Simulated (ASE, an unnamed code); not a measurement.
# ZnTeH4N2 (P2_1) (96 atoms): a short ab initio trajectory

Wanted: a short trajectory of ZnTeH4N2 (P2_1) (96 atoms) with its pair distributions.

Method: Kohn-Sham DFT, LDA, PAW (set soft_2), plane waves, in the unnamed code.

## (1) The starting structure

The cell holds 96 atoms: 12 Zn, 12 Te, 48 H and 24 N. Its edges and angles: a = 12.667 Å, b = 13.811 Å, c = 7.303 Å, α = 90.0°, β = 98.9°, γ = 90.0°. It derives from ZnTeH4N2 (P2_1), repeated 3×2×1. ZnTeH4N2, space group P2_1, structure from the Crystallography Open Database, 3 x 2 x 1 conventional cells; positions as listed; bonds to H set to neutron lengths (C-H 1.089, N-H 1.015, O-H 0.983, B-H 1.19 Å) where the listed ones are shorter.

Limits known from the start: Spin–orbit coupling is left out, which matters for the levels of the heavy elements.

## (2) Single point at the start

The forces at the start show how far the geometry lies from a minimum of this functional.

Contents of input.yaml:

```yaml
crystal:
  lattice:
    - [12.6666, 0.0, 0.0]
    - [0.0, 13.8114, 0.0]
    - [-1.13339, 0.0, 7.21462]
  atoms:
    - { symbol: Zn, position: [0.2556, 0.47775, 0.5505] }
    - { symbol: Zn, position: [0.07773, 0.22775, 0.4495] }
    - { symbol: Te, position: [0.26102, 0.1642, 0.62736] }
    - { symbol: Te, position: [0.07232, 0.4142, 0.37264] }
    - { symbol: H, position: [0.2707, 0.34491, 0.80555] }
    - { symbol: H, position: [0.06264, 0.09491, 0.19445] }
    - { symbol: H, position: [0.01895, 0.43309, 0.88022] }
    - { symbol: H, position: [0.31438, 0.18309, 0.11978] }
    - { symbol: H, position: [0.20057, 0.02509, 0.91762] }
    - { symbol: H, position: [0.13276, 0.27509, 0.08238] }
    - { symbol: H, position: [0.25107, 0.44075, 0.0581] }
    - { symbol: H, position: [0.08227, 0.19075, 0.9419] }
    - { symbol: "N", position: [0.277, 0.418, 0.8168] }
    - { symbol: "N", position: [0.05633, 0.168, 0.1832] }
    - { symbol: "N", position: [0.202, 0.452, 0.9323] }
    - { symbol: "N", position: [0.13133, 0.202, 0.0677] }
    - { symbol: Zn, position: [0.2556, 0.97775, 0.5505] }
    - { symbol: Zn, position: [0.07773, 0.72775, 0.4495] }
    - { symbol: Te, position: [0.26102, 0.6642, 0.62736] }
    - { symbol: Te, position: [0.07232, 0.9142, 0.37264] }
    - { symbol: H, position: [0.2707, 0.84491, 0.80555] }
    - { symbol: H, position: [0.06264, 0.59491, 0.19445] }
    - { symbol: H, position: [0.01895, 0.93309, 0.88022] }
    - { symbol: H, position: [0.31438, 0.68309, 0.11978] }
    - { symbol: H, position: [0.20057, 0.52509, 0.91762] }
    - { symbol: H, position: [0.13276, 0.77509, 0.08238] }
    - { symbol: H, position: [0.25107, 0.94075, 0.0581] }
    - { symbol: H, position: [0.08227, 0.69075, 0.9419] }
    - { symbol: "N", position: [0.277, 0.918, 0.8168] }
    - { symbol: "N", position: [0.05633, 0.668, 0.1832] }
    - { symbol: "N", position: [0.202, 0.952, 0.9323] }
    - { symbol: "N", position: [0.13133, 0.702, 0.0677] }
    - { symbol: Zn, position: [0.58893, 0.47775, 0.5505] }
    - { symbol: Zn, position: [0.41107, 0.22775, 0.4495] }
    - { symbol: Te, position: [0.59435, 0.1642, 0.62736] }
    - { symbol: Te, position: [0.40565, 0.4142, 0.37264] }
    - { symbol: H, position: [0.60403, 0.34491, 0.80555] }
    - { symbol: H, position: [0.39597, 0.09491, 0.19445] }
    - { symbol: H, position: [0.35228, 0.43309, 0.88022] }
    - { symbol: H, position: [0.64772, 0.18309, 0.11978] }
    - { symbol: H, position: [0.5339, 0.02509, 0.91762] }
    - { symbol: H, position: [0.4661, 0.27509, 0.08238] }
    - { symbol: H, position: [0.5844, 0.44075, 0.0581] }
    - { symbol: H, position: [0.4156, 0.19075, 0.9419] }
    - { symbol: "N", position: [0.61033, 0.418, 0.8168] }
    - { symbol: "N", position: [0.38967, 0.168, 0.1832] }
    - { symbol: "N", position: [0.53533, 0.452, 0.9323] }
    - { symbol: "N", position: [0.46467, 0.202, 0.0677] }
    - { symbol: Zn, position: [0.58893, 0.97775, 0.5505] }
    - { symbol: Zn, position: [0.41107, 0.72775, 0.4495] }
    - { symbol: Te, position: [0.59435, 0.6642, 0.62736] }
    - { symbol: Te, position: [0.40565, 0.9142, 0.37264] }
    - { symbol: H, position: [0.60403, 0.84491, 0.80555] }
    - { symbol: H, position: [0.39597, 0.59491, 0.19445] }
    - { symbol: H, position: [0.35228, 0.93309, 0.88022] }
    - { symbol: H, position: [0.64772, 0.68309, 0.11978] }
    - { symbol: H, position: [0.5339, 0.52509, 0.91762] }
    - { symbol: H, position: [0.4661, 0.77509, 0.08238] }
    - { symbol: H, position: [0.5844, 0.94075, 0.0581] }
    - { symbol: H, position: [0.4156, 0.69075, 0.9419] }
    - { symbol: "N", position: [0.61033, 0.918, 0.8168] }
    - { symbol: "N", position: [0.38967, 0.668, 0.1832] }
    - { symbol: "N", position: [0.53533, 0.952, 0.9323] }
    - { symbol: "N", position: [0.46467, 0.702, 0.0677] }
    - { symbol: Zn, position: [0.92227, 0.47775, 0.5505] }
    - { symbol: Zn, position: [0.7444, 0.22775, 0.4495] }
    - { symbol: Te, position: [0.92768, 0.1642, 0.62736] }
    - { symbol: Te, position: [0.73898, 0.4142, 0.37264] }
    - { symbol: H, position: [0.93736, 0.34491, 0.80555] }
    - { symbol: H, position: [0.7293, 0.09491, 0.19445] }
    - { symbol: H, position: [0.68562, 0.43309, 0.88022] }
    - { symbol: H, position: [0.98105, 0.18309, 0.11978] }
    - { symbol: H, position: [0.86724, 0.02509, 0.91762] }
    - { symbol: H, position: [0.79943, 0.27509, 0.08238] }
    - { symbol: H, position: [0.91773, 0.44075, 0.0581] }
    - { symbol: H, position: [0.74893, 0.19075, 0.9419] }
    - { symbol: "N", position: [0.94367, 0.418, 0.8168] }
    - { symbol: "N", position: [0.723, 0.168, 0.1832] }
    [... 12 atom lines left out ...]
    - { symbol: H, position: [0.91773, 0.94075, 0.0581] }
    - { symbol: H, position: [0.74893, 0.69075, 0.9419] }
    - { symbol: "N", position: [0.94367, 0.918, 0.8168] }
    - { symbol: "N", position: [0.723, 0.668, 0.1832] }
    - { symbol: "N", position: [0.86867, 0.952, 0.9323] }
    - { symbol: "N", position: [0.798, 0.702, 0.0677] }
kpoints:
  mp_grid: { grid: [1, 1, 1] }
hamiltonian:
  xc: lda
scf:
  occupations: { method: fermi_dirac, width: 0.025 }
output:
  forces: true
```

Launch:

```bash
$ dft run input.yaml --threads 4 --pin off --max-ram 15872MiB --backend cpu --events-out ev --progress --plain --runs-dir out
```

Log:

```text
Warning: the atoms were moved onto the symmetric positions of the space group found under crystal.symmetry.tolerance 1.0e-5 (fractional; no operation is sought that the atoms, as they stand in a round, miss by more than twice it, and no atom is moved by as much as it), and the run uses the moved positions. [...]
Engine: dft, aarch64-unknown-linux-gnu
Pseudopotentials: kind: paw
Pseudopotential: Zn, paw, valence charge 12, recommended cutoff 420 eV (normal), Zn.paw
Pseudopotential: Te, paw, valence charge 16, recommended cutoff 420 eV (normal), Te.paw
Pseudopotential: H, paw, valence charge 1, recommended cutoff 420 eV (normal), H.paw
Pseudopotential: N, paw, valence charge 5, recommended cutoff 420 eV (normal), N.paw
[... 3 lines on functional and potentials left out ...]
Crystal: 96 atoms, lattice volume = 1262.151 Å³
Basis set: ecut = 420 eV, 24653 PW (Γ)
Bands: 348, of which v1, the nominal top of the filled ones, is band 252 counted from 1 (251 counted from 0)
Symmetry: 12 space group operations
Space group: P21 (ITA 4), of the structure as read, at distance tolerance 1.1e-4 Å
k-points: 1
[... 12 lines on functional and potentials left out ...]
Initial density: superposition of atomic densities (neutral atoms: chi_scale 0, normalization atom), corrected by the library's trained network
Initial wavefunctions: pseudopotential atomic-orbital guess
Functional: x = slater, c = lda
SCF iter   1: F=—  HF=-130620.570224 eV  |F-HF|=—  |Δ(HF+E_count)|=         —  Δρ=7.04e-3  dr2=3.52e-1  ethr=1.77e-3  ⟨swp⟩=6.0  Hψ=1501  notcnv=0  defer=64
preconditioner: auto → Resta (q_TF=auto, 2.341 Å⁻¹)  ε∞=3.5  [insulator: Δε(μ)=2.064 eV  Ē_g=12.986 eV  σ=0.025 eV  W_gap=1.00  n_scr=280 (ndim 8)  ℏωp=20.5 eV  f_vac=0.117  D(μ)=0.00/eV (n_scr^D=0)  ε∞_Penn≈3.5]
SCF iter   2: F=—  HF=-130620.465238 eV  |F-HF|=—  |Δ(HF+E_count)|=   1.05e-1  Δρ=3.56e-3  dr2=9.41e-2  ethr=6.99e-5  ⟨swp⟩=2.0  Hψ=414  notcnv=0  defer=92
SCF iter   3: F=—  HF=-130620.445724 eV  |F-HF|=—  |Δ(HF+E_count)|=   1.95e-2  Δρ=1.31e-3  dr2=1.52e-2  ethr=1.87e-5  ⟨swp⟩=2.0  Hψ=440  notcnv=0  defer=36
automatic band count: iteration 3 solves 292 bands in place of 348: the levels show a gap, and the empty bands left out lie too high to hold charge; the band table lists the bands solved (type scf.n_extra_bands for more)
SCF iter   4: F=—  HF=-130620.438293 eV  |F-HF|=—  |Δ(HF+E_count)|=   7.43e-3  Δρ=3.40e-4  dr2=1.50e-3  ethr=3.02e-6  ⟨swp⟩=2.0  Hψ=386  notcnv=0  defer=36
SCF iter   5: F=—  HF=-130620.438379 eV  |F-HF|=—  |Δ(HF+E_count)|=   8.56e-5  Δρ=1.66e-4  dr2=3.80e-4  ethr=2.97e-7  ⟨swp⟩=2.0  Hψ=508  notcnv=0  defer=36
SCF iter   6: F=—  HF=-130620.438216 eV  |F-HF|=—  |Δ(HF+E_count)|=   1.63e-4  Δρ=4.27e-5  dr2=3.82e-5  ethr=7.53e-8  ⟨swp⟩=2.0  Hψ=436  notcnv=0  defer=36
SCF iter   7: F=—  HF=-130620.438216 eV  |F-HF|=—  |Δ(HF+E_count)|=   3.01e-8  Δρ=2.13e-5  dr2=5.56e-6  ethr=7.58e-9  ⟨swp⟩=2.0  Hψ=508  notcnv=0  defer=36
SCF iter   8: F=—  HF=-130620.438215 eV  |F-HF|=—  |Δ(HF+E_count)|=   7.93e-7  Δρ=8.87e-6  dr2=1.01e-6  ethr=1.10e-9  ⟨swp⟩=2.0  Hψ=508  notcnv=0  defer=36
SCF iter   9: F=—  HF=-130620.438215 eV  |F-HF|=—  |Δ(HF+E_count)|=   1.29e-8  Δρ=3.50e-6  dr2=1.32e-7  ethr=2.01e-10  ⟨swp⟩=2.0  Hψ=445  notcnv=0  defer=36
SCF iter  10: F=-130620.438215 eV  HF=-130620.438215 eV  |F-HF|=2.62e-9  |Δ(HF+E_count)|=   1.82e-8  Δρ=7.14e-7  dr2=7.46e-9  ethr=1.98e-11  ⟨swp⟩=4.0  Hψ=966  notcnv=0
SCF 1 converged in 10 iterations: F = -130620.438215 eV  dr2 = 7.46e-9
  greatest PAW one-centre occupation: 0.999 electrons in one spin orbital (limit 2), on the Te atom at site 83 (counted from 0), in its partial waves of l = 2
SCF converged after 10 iterations
Free energy (F): -130620.438215 eV
Harris-Foulkes:  -130620.438215 eV  (|F-HF|=2.62e-9)
Internal energy: -130620.438215 eV  (E = F + TS)
E sigma→0 (E₀):  -130620.438215 eV
Fermi energy:    5.213282 eV
--- Per-component energies (eV) ---
  E_band       = -4961.667503
  E_kinetic    = 7575.903987
  E_local      = -56384.015669  (includes V_loc(G=0)·N_el)
  E_nonlocal   = 4969.635110
  E_hartree    = 26513.491245
  E_xc         = -4930.484379
  E_vxc        = -4235.998937  (∫ρ·V_xc dr)
  E_paw        = -78077.441326  (= ΣΔE_a)
  E_vpaw       = -9914.110171  (= ΣTr[D̂ρ^β])
  E_aug_tail   = -0.065899  (compensation charges beyond the density's cutoff)
  E_ewald      = -30316.211971
  E_core_change = 28.750687  (= ΣΔE_core)
  E_smearing   = -0.000000  (= −TS)
  E_closure    = 0.000000  (closes the sum)
  Σ components = -130620.438215   (vs F -130620.438215, Δ=0.00e0)
--- Forces (eV/Å), atoms counted from 1 ---
  atom   1  Zn     0.00151291    -0.07930115     0.19435808
  atom   2  Zn    -0.00151291    -0.07930115    -0.19435808
  atom   3  Te     0.02375382     0.01839185    -0.12235170
  atom   4  Te    -0.02375382     0.01839185     0.12235170
  atom   5  H     -0.16228777    -0.78616789    -0.21654351
  atom   6  H      0.16228777    -0.78616789     0.21654351
  atom   7  H      1.11777517     0.03803322     0.20071505
  atom   8  H     -1.11777517     0.03803322    -0.20071505
  atom   9  H     -0.12704152     0.87543199    -0.24421722
  atom  10  H      0.12704152     0.87543199     0.24421722
  atom  11  H     -0.95400943     0.23684741     0.68348927
  atom  12  H      0.95400943     0.23684741    -0.68348927
  atom  13  N     -0.88599736     0.89584162    -1.21758775
  atom  14  N      0.88599736     0.89584162     1.21758775
[...]
atom  95  N      1.06753207    -1.19908766     0.42162110
  atom  96  N     -1.06753207    -1.19908766    -0.42162110
  max |Σ_I F_I| component: 1.27e-4 eV/Å
```

Elapsed: 13 s, on 4 threads of Arm Neoverse V1, shared host; peak memory 1.4 GiB.

The program notes that positions were snapped to a detected symmetry.

Numbers from this run:

```yaml
free_energy: -130620.4382 eV
free_energy_per_atom: -1360.6296 eV/atom
scf_cycles: 10
r_m_s_force_component: 0.6501 eV/Å
longest_force: 1.752 eV/Å
fermi_energy: 5.213 eV
```

The r.m.s. force component of 0.65 eV/Å sets the starting point.

Neighbours are counted within 1.27 Å (H-N), 1.60 Å (N-N), 2.48 Å (N-Zn), 3.04 Å (Te-Zn).

Length of the force by element and coordination:

```tsv
element	coordination	atoms	mean length of the force (eV/Å)	spread	least	most
H	all	48	1.02	0.151	0.831	1.20
N	all	24	1.71	0.0461	1.66	1.75
N	3	12	1.66	0	1.66	1.66
N	4	12	1.75	0	1.75	1.75
Te	all	12	0.126	0	0.126	0.126
Zn	all	12	0.210	0	0.210	0.210
```

[end of part 1 of 3]

[Logs are printed without paths, hosts, clocks, repeated set-up lines and the standing remarks that a program may print on its own settings, such as how far it seeks lower states.]

[Hosts, paths, dates, database ids (printed as entryN), source tags and the programs' standing remarks are cut or masked in the printed files.]
